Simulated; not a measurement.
# A breaking trace: 2-atom Au bridge, between Au (111) faces with pyramids, part 5 of 9

Aim: conductance and force as the electrodes are drawn apart.

The experiment to be reproduced. Chains of single gold atoms pulled in an STM with a force sensor at low temperature conduct close to 1 G0 and break at 1.5 ± 0.3 nN (Rubio-Bollinger et al., Phys. Rev. Lett. (2001), arXiv:cond-mat/0105277).

DFT PBE, plane waves, PAW; relaxation of a junction, electrodes held but for their tips (the session's first sound run).

So far, conductance of the junction (G₀): step 3 (the open system, displacement 0 Å) 0.921; step 5 (displacement 0.3 Å) 0.914; step 7 (displacement 0.6 Å) 0.881.

### 9. The open system, displacement 0.9 Å

This step: DFT PBE, plane waves, PAW; transmission of a junction between electrodes.

The transmission is computed for this geometry in the same way.

Contents of input.yaml:

```yaml
crystal:
  lattice:
    - [8.8246926292, 0.0, 0.0]
    - [4.4123463146, 7.6424079975, 0.0]
    - [0.0, 0.0, 30.121968648]
  atoms:
    - { symbol: Au, position: [0.722222222, 0.722222222, -2.0e-10] }
    - { symbol: Au, position: [0.722222222, 0.055555556, -2.0e-10] }
    - { symbol: Au, position: [0.722222222, 0.388888889, -2.0e-10] }
    - { symbol: Au, position: [0.055555556, 0.722222222, -2.0e-10] }
    - { symbol: Au, position: [0.055555556, 0.055555556, -2.0e-10] }
    - { symbol: Au, position: [0.055555556, 0.388888889, -2.0e-10] }
    - { symbol: Au, position: [0.388888889, 0.722222222, -2.0e-10] }
    - { symbol: Au, position: [0.388888889, 0.055555556, -2.0e-10] }
    - { symbol: Au, position: [0.388888889, 0.388888889, -2.0e-10] }
    - { symbol: Au, position: [0.833333333, 0.833333333, 0.0797350648] }
    - { symbol: Au, position: [0.833333333, 0.166666667, 0.0797350648] }
    - { symbol: Au, position: [0.833333333, 0.5, 0.0797350648] }
    - { symbol: Au, position: [0.166666667, 0.833333333, 0.0797350648] }
    - { symbol: Au, position: [0.166666667, 0.166666667, 0.0797350648] }
    - { symbol: Au, position: [0.166666667, 0.5, 0.0797350648] }
    - { symbol: Au, position: [0.5, 0.833333333, 0.0797350648] }
    - { symbol: Au, position: [0.5, 0.166666667, 0.0797350648] }
    - { symbol: Au, position: [0.5, 0.5, 0.0797350648] }
    - { symbol: Au, position: [0.944444444, 0.944444444, 0.1594701293] }
    - { symbol: Au, position: [0.944444444, 0.277777778, 0.1594701293] }
    - { symbol: Au, position: [0.944444444, 0.611111111, 0.1594701293] }
    - { symbol: Au, position: [0.277777778, 0.944444444, 0.1594701293] }
    - { symbol: Au, position: [0.277777778, 0.277777778, 0.1594701293] }
    - { symbol: Au, position: [0.277777778, 0.611111111, 0.1594701293] }
    - { symbol: Au, position: [0.611111111, 0.944444444, 0.1594701293] }
    - { symbol: Au, position: [0.611111111, 0.277777778, 0.1594701293] }
    - { symbol: Au, position: [0.611111111, 0.611111111, 0.1594701293] }
    - { symbol: Au, position: [0.3885628315, 0.3885353866, 0.2330635597] }
    - { symbol: Au, position: [0.7228609324, 0.3885801317, 0.2330723581] }
    - { symbol: Au, position: [0.3885822917, 0.7228840588, 0.2330673886] }
    - { symbol: Au, position: [0.4999434106, 0.5000047942, 0.3038406553] }
    - { symbol: Au, position: [0.4990394472, 0.5000802976, 0.3885633551] }
    - { symbol: Au, position: [0.5009605528, 0.4999197024, 0.5317015806] }
    - { symbol: Au, position: [0.5000565894, 0.4999952058, 0.6164242803] }
    - { symbol: Au, position: [0.6114371685, 0.6114646134, 0.687201376] }
    - { symbol: Au, position: [0.2771390676, 0.6114198683, 0.6871925775] }
    - { symbol: Au, position: [0.6114177083, 0.2771159412, 0.6871975471] }
    - { symbol: Au, position: [0.388888889, 0.388888889, 0.7607948063] }
    - { symbol: Au, position: [0.388888889, 0.722222222, 0.7607948063] }
    - { symbol: Au, position: [0.388888889, 0.055555556, 0.7607948063] }
    - { symbol: Au, position: [0.722222222, 0.388888889, 0.7607948063] }
    - { symbol: Au, position: [0.722222222, 0.722222222, 0.7607948063] }
    - { symbol: Au, position: [0.722222222, 0.055555556, 0.7607948063] }
    - { symbol: Au, position: [0.055555556, 0.388888889, 0.7607948063] }
    - { symbol: Au, position: [0.055555556, 0.722222222, 0.7607948063] }
    - { symbol: Au, position: [0.055555556, 0.055555556, 0.7607948063] }
    - { symbol: Au, position: [0.5, 0.5, 0.8405298708] }
    - { symbol: Au, position: [0.5, 0.833333333, 0.8405298708] }
    - { symbol: Au, position: [0.5, 0.166666667, 0.8405298708] }
    - { symbol: Au, position: [0.833333333, 0.5, 0.8405298708] }
    - { symbol: Au, position: [0.833333333, 0.833333333, 0.8405298708] }
    - { symbol: Au, position: [0.833333333, 0.166666667, 0.8405298708] }
    - { symbol: Au, position: [0.166666667, 0.5, 0.8405298708] }
    - { symbol: Au, position: [0.166666667, 0.833333333, 0.8405298708] }
    - { symbol: Au, position: [0.166666667, 0.166666667, 0.8405298708] }
    - { symbol: Au, position: [0.611111111, 0.611111111, 0.9202649358] }
    - { symbol: Au, position: [0.611111111, 0.944444444, 0.9202649358] }
    - { symbol: Au, position: [0.611111111, 0.277777778, 0.9202649358] }
    - { symbol: Au, position: [0.944444444, 0.611111111, 0.9202649358] }
    - { symbol: Au, position: [0.944444444, 0.944444444, 0.9202649358] }
    - { symbol: Au, position: [0.944444444, 0.277777778, 0.9202649358] }
    - { symbol: Au, position: [0.277777778, 0.611111111, 0.9202649358] }
    - { symbol: Au, position: [0.277777778, 0.944444444, 0.9202649358] }
    - { symbol: Au, position: [0.277777778, 0.277777778, 0.9202649358] }
kpoints:
  mp_grid: { grid: [4, 4, 1] }
scf:
  occupations: { method: fermi_dirac, width: 0.1 }
hamiltonian:
  xc: pbe
output:
  transmission:
    leads: [[55, 0]]
    e_range: [-0.42, 0.42]
    de: 0.035
    kmesh: [4, 4]
  write_potential: true
  write_density: true
  volumetric_format: npy
```

On the command line:

```bash
dft run input.yaml --threads 16 --pin off --max-ram 61440MiB --backend cuda --events-out ev --progress --plain --runs-dir out --max-vram 78GiB
```

Numbers of over 12 decimals in the logs are rounded to 6 here.

What it wrote:

```text
Engine: dft, aarch64-unknown-linux-gnu
Pseudopotentials: kind: paw
Pseudopotential: Au, paw, valence charge 19, recommended cutoff 420 eV (normal), Au.paw
Functional definition: PBE
  parameter kappa = 0.804
  parameter beta = 0.066725
  exchange = pbe_x(kappa = kappa, mu = beta*pi^2/3)
  correlation = pbe_c(beta = beta)
[...]
Crystal: 64 atoms, lattice volume = 2031.483 Å³
Basis set: ecut = 420 eV, 39707 PW (Γ)
Bands: 730, of which v1, the nominal top of the filled ones, is band 608 counted from 1 (607 counted from 0)
Symmetry: 2 space group operations
Space group: P-1 (ITA 2), of the structure as read, at distance tolerance 1.3e-4 Å
k-points: 10 of 16
Non-local potential: Au, projectors of the file, l = 0: 3, l = 1: 2, l = 2: 2, l = 3: 1
PAW form: soft (Blöchl's): semilocal exchange-correlation on the pseudo side does not see the compensation charge
PAW one-centre angular grid: Au, 590 points (default); XC on 64 Gauss nodes
Initial density: superposition of atomic densities (neutral atoms: chi_scale 0, normalization atom), corrected by the library's trained network
Initial wavefunctions: pseudopotential atomic-orbital guess
[...]
Functional: x = pbe(κ = 0.804, μ = 0.219515), c = pbe(β = 0.066725)
SCF iter   1: F=—  HF=-841544.849781 eV  |F-HF|=—  |Δ(HF+E_count)|=         —  Δρ=3.91e-3  dr2=1.36e1  ethr=1.77e-3  ⟨swp⟩=6.0  Hψ=27708  notcnv=0  defer=557
preconditioner: auto → LDOS  [metal: Δε(μ)=0.069 eV  Ē_g=8.838 eV  σ=0.100 eV  W_gap=0.17  n_scr=552 (ndim 8)  ℏωp=21.9 eV  f_vac=0.393  D(μ)=25.13/eV (n_scr^D=110)  β→1.0]
SCF iter   2: F=—  HF=-841544.513398 eV  |F-HF|=—  |Δ(HF+E_count)|=   3.36e-1  Δρ=1.99e-3  dr2=7.42e-1  ethr=1.12e-3  ⟨swp⟩=1.4  Hψ=8421  notcnv=0  defer=836
SCF iter   3: F=—  HF=-841544.486153 eV  |F-HF|=—  |Δ(HF+E_count)|=   2.72e-2  Δρ=6.03e-4  dr2=2.01e-2  ethr=6.10e-5  ⟨swp⟩=1.9  Hψ=8268  notcnv=0  defer=836
SCF iter   4: F=—  HF=-841544.477408 eV  |F-HF|=—  |Δ(HF+E_count)|=   8.74e-3  Δρ=2.92e-4  dr2=4.26e-3  ethr=1.65e-6  ⟨swp⟩=2.6  Hψ=12109  notcnv=0  defer=833
SCF iter   5: F=—  HF=-841544.494238 eV  |F-HF|=—  |Δ(HF+E_count)|=   1.68e-2  Δρ=6.33e-5  dr2=1.85e-4  ethr=3.50e-7  ⟨swp⟩=2.6  Hψ=11257  notcnv=0  defer=833
SCF iter   6: F=—  HF=-841544.493005 eV  |F-HF|=—  |Δ(HF+E_count)|=   1.23e-3  Δρ=2.39e-5  dr2=1.90e-5  ethr=1.52e-8  ⟨swp⟩=3.0  Hψ=13419  notcnv=0  defer=833
SCF iter   7: F=—  HF=-841544.493004 eV  |F-HF|=—  |Δ(HF+E_count)|=   1.74e-6  Δρ=7.48e-6  dr2=1.96e-6  ethr=1.56e-9  ⟨swp⟩=3.0  Hψ=12936  notcnv=0  defer=833
SCF iter   8: F=—  HF=-841544.493004 eV  |F-HF|=—  |Δ(HF+E_count)|=   1.37e-8  Δρ=2.26e-6  dr2=1.30e-7  ethr=1.61e-10  ⟨swp⟩=3.0  Hψ=10979  notcnv=0  defer=833
SCF iter   9: F=-841544.493004 eV  HF=-841544.493004 eV  |F-HF|=7.10e-9  |Δ(HF+E_count)|=   3.33e-8  Δρ=7.45e-7  dr2=1.82e-8  ethr=8.22e-12  ⟨swp⟩=16.6  Hψ=32362  notcnv=0
SCF 1 converged in 9 iterations: F = -841544.493004 eV  dr2 = 1.82e-8
[...]
transmission: 43 of 430 steps passed
transmission: 102 of 430 steps passed
[...]
transmission: 430 of 430 steps passed
WARN: the run was ended behind the SCF: a stop after 430 completed steps of the transmission. The result of record stands; what else was asked for is given out only as far as it was finished by then, or is formed of that. The run will not end as completed
SCF converged after 9 iterations
Free energy (F): -841544.493004 eV
Harris-Foulkes:  -841544.493004 eV  (|F-HF|=7.10e-9)
Internal energy: -841543.729997 eV  (E = F + TS)
E sigma→0 (E₀):  -841544.111500 eV
Entropy (-TS):   -0.763006 eV (-11.922 meV/atom)
Fermi energy:    8.417319 eV
--- Per-component energies (eV) ---
  E_band       = -27489.586313
  E_kinetic    = 38665.118407
  E_local      = -1712915.229026  (includes V_loc(G=0)·N_el)
[...]
```

It took 5.5 min on 1 × NVIDIA GB200 with 16 threads of Arm Neoverse V2, shared host; peak memory 12 GiB.

The run was cut off at the time limit after its SCF cycle had converged; no result of it is taken.

### 10. Relaxing the junction, displacement 1.2 Å

This step: DFT PBE, plane waves, PAW; relaxation of a junction, electrodes held but for their tips.

The electrodes are moved to a displacement of 1.2 Å, starting from the last relaxed geometry, with the added length put in thirds behind each tip atom and into one gap between the tips; the free atoms then relax.

The cell differs from the one that the last finished run ended in (c 30.122 → 30.422 Å).

Contents of input.yaml:

```yaml
crystal:
  lattice:
    - [8.8246926292, 0.0, 0.0]
    - [4.4123463146, 7.6424079975, 0.0]
    - [0.0, 0.0, 30.421968648]
  atoms:
    - { symbol: Au, position: [0.722222222, 0.722222222, 0.0] }
    - { symbol: Au, position: [0.722222222, 0.055555556, 0.0] }
    - { symbol: Au, position: [0.722222222, 0.388888889, 0.0] }
    - { symbol: Au, position: [0.055555556, 0.722222222, 0.0] }
    - { symbol: Au, position: [0.055555556, 0.055555556, 0.0] }
    - { symbol: Au, position: [0.055555556, 0.388888889, 0.0] }
    - { symbol: Au, position: [0.388888889, 0.722222222, 0.0] }
    - { symbol: Au, position: [0.388888889, 0.055555556, 0.0] }
    - { symbol: Au, position: [0.388888889, 0.388888889, 0.0] }
    - { symbol: Au, position: [0.833333333, 0.833333333, 0.078948774] }
    - { symbol: Au, position: [0.833333333, 0.166666667, 0.078948774] }
    - { symbol: Au, position: [0.833333333, 0.5, 0.078948774] }
    - { symbol: Au, position: [0.166666667, 0.833333333, 0.078948774] }
    - { symbol: Au, position: [0.166666667, 0.166666667, 0.078948774] }
    - { symbol: Au, position: [0.166666667, 0.5, 0.078948774] }
    - { symbol: Au, position: [0.5, 0.833333333, 0.078948774] }
    - { symbol: Au, position: [0.5, 0.166666667, 0.078948774] }
    - { symbol: Au, position: [0.5, 0.5, 0.078948774] }
    - { symbol: Au, position: [0.944444444, 0.944444444, 0.157897547] }
    - { symbol: Au, position: [0.944444444, 0.277777778, 0.157897547] }
    - { symbol: Au, position: [0.944444444, 0.611111111, 0.157897547] }
    - { symbol: Au, position: [0.277777778, 0.944444444, 0.157897547] }
    - { symbol: Au, position: [0.277777778, 0.277777778, 0.157897547] }
    - { symbol: Au, position: [0.277777778, 0.611111111, 0.157897547] }
    - { symbol: Au, position: [0.611111111, 0.944444444, 0.157897547] }
    - { symbol: Au, position: [0.611111111, 0.277777778, 0.157897547] }
    - { symbol: Au, position: [0.611111111, 0.611111111, 0.157897547] }
    - { symbol: Au, position: [0.388562831, 0.388535387, 0.230765251] }
    - { symbol: Au, position: [0.722860932, 0.388580132, 0.230773963] }
    - { symbol: Au, position: [0.388582292, 0.722884059, 0.230769042] }
    - { symbol: Au, position: [0.499943411, 0.500004794, 0.304131491] }
    - { symbol: Au, position: [0.499039447, 0.500080298, 0.388018716] }
    - { symbol: Au, position: [0.500960553, 0.499919702, 0.533032511] }
    - { symbol: Au, position: [0.500056589, 0.499995206, 0.616919735] }
    - { symbol: Au, position: [0.611437169, 0.611464613, 0.690285975] }
    - { symbol: Au, position: [0.277139068, 0.611419868, 0.690277264] }
    - { symbol: Au, position: [0.611417708, 0.277115941, 0.690282184] }
    - { symbol: Au, position: [0.388888889, 0.388888889, 0.763153679] }
    - { symbol: Au, position: [0.388888889, 0.722222222, 0.763153679] }
    - { symbol: Au, position: [0.388888889, 0.055555556, 0.763153679] }
    - { symbol: Au, position: [0.722222222, 0.388888889, 0.763153679] }
    - { symbol: Au, position: [0.722222222, 0.722222222, 0.763153679] }
    - { symbol: Au, position: [0.722222222, 0.055555556, 0.763153679] }
    - { symbol: Au, position: [0.055555556, 0.388888889, 0.763153679] }
    - { symbol: Au, position: [0.055555556, 0.722222222, 0.763153679] }
    - { symbol: Au, position: [0.055555556, 0.055555556, 0.763153679] }
    - { symbol: Au, position: [0.5, 0.5, 0.842102453] }
    - { symbol: Au, position: [0.5, 0.833333333, 0.842102453] }
    - { symbol: Au, position: [0.5, 0.166666667, 0.842102453] }
    - { symbol: Au, position: [0.833333333, 0.5, 0.842102453] }
    - { symbol: Au, position: [0.833333333, 0.833333333, 0.842102453] }
    - { symbol: Au, position: [0.833333333, 0.166666667, 0.842102453] }
    - { symbol: Au, position: [0.166666667, 0.5, 0.842102453] }
    - { symbol: Au, position: [0.166666667, 0.833333333, 0.842102453] }
    - { symbol: Au, position: [0.166666667, 0.166666667, 0.842102453] }
    - { symbol: Au, position: [0.611111111, 0.611111111, 0.921051227] }
    - { symbol: Au, position: [0.611111111, 0.944444444, 0.921051227] }
    - { symbol: Au, position: [0.611111111, 0.277777778, 0.921051227] }
    - { symbol: Au, position: [0.944444444, 0.611111111, 0.921051227] }
    - { symbol: Au, position: [0.944444444, 0.944444444, 0.921051227] }
    - { symbol: Au, position: [0.944444444, 0.277777778, 0.921051227] }
    - { symbol: Au, position: [0.277777778, 0.611111111, 0.921051227] }
    - { symbol: Au, position: [0.277777778, 0.944444444, 0.921051227] }
    - { symbol: Au, position: [0.277777778, 0.277777778, 0.921051227] }
kpoints:
  mp_grid: { grid: [2, 2, 1] }
scf:
  occupations: { method: fermi_dirac, width: 0.1 }
hamiltonian:
  xc: pbe
relax:
  constraints:
    - { sites: [0, 1, 2, 3, 4, 5, 6, 7, 8, 9, 10, 11, 12, 13, 14, 15, 16, 17, 18, 19, 20, 21, 22, 23, 24, 25, 26, 37, 38, 39, 40, 41, 42, 43, 44, 45, 46, 47, 48, 49, 50, 51, 52, 53, 54, 55, 56, 57, 58, 59, 60, 61, 62, 63] }
  f_tol: 0.05
  max_steps: 45
```

What it wrote:

```text
[...]
Crystal: 64 atoms, lattice volume = 2051.715 Å³
Basis set: ecut = 420 eV, 40031 PW (Γ), exchange–correlation on 120×120×432 points (8 copies of the dense FFT grid, shifted against one another)
Bands: 730, of which v1, the nominal top of the filled ones, is band 608 counted from 1 (607 counted from 0)
Symmetry: 2 space group operations
[...]
k-points: 4
[...]
- { symbol: Au, position: [0.388889, 0.722222, -1.874999975160635e-10] }
    - { symbol: Au, position: [0.388888889, 0.055555556, -1.874999975160635e-10] }
    - { symbol: Au, position: [0.388888889, 0.388889, -1.874999975160635e-10] }
    - { symbol: Au, position: [0.833333, 0.833333, 0.078949] }
[...]
- { symbol: Au, position: [0.944444, 0.277778, 0.921051] }
    - { symbol: Au, position: [0.277777778, 0.611111, 0.921051] }
    - { symbol: Au, position: [0.277778, 0.944444, 0.921051] }
    - { symbol: Au, position: [0.277777778, 0.277778, 0.921051] }
[key lines of the parts left out:]
SCF converged after 6 iterations
```

It took 4.8 s on 1 × NVIDIA GB200 with 16 threads; peak memory 1.7 GiB; 15 s of CPU time.

The largest force component on a free atom ends at 0.025 eV/Å, under the limit of 0.05. The apex atoms end 9.75 Å apart, and their nearest bridge atoms lie at 2.54 Å (Au–Au) and 2.54 Å (Au–Au).

[end of part 5 of 9]

[Logs are printed without paths, hosts, clocks, repeated set-up lines and the standing remarks that a program may print on its own settings, such as how far it seeks lower states.]

[Hosts, paths, dates, database ids (printed as entryN), source tags and the programs' standing remarks are cut or masked in the printed files.]
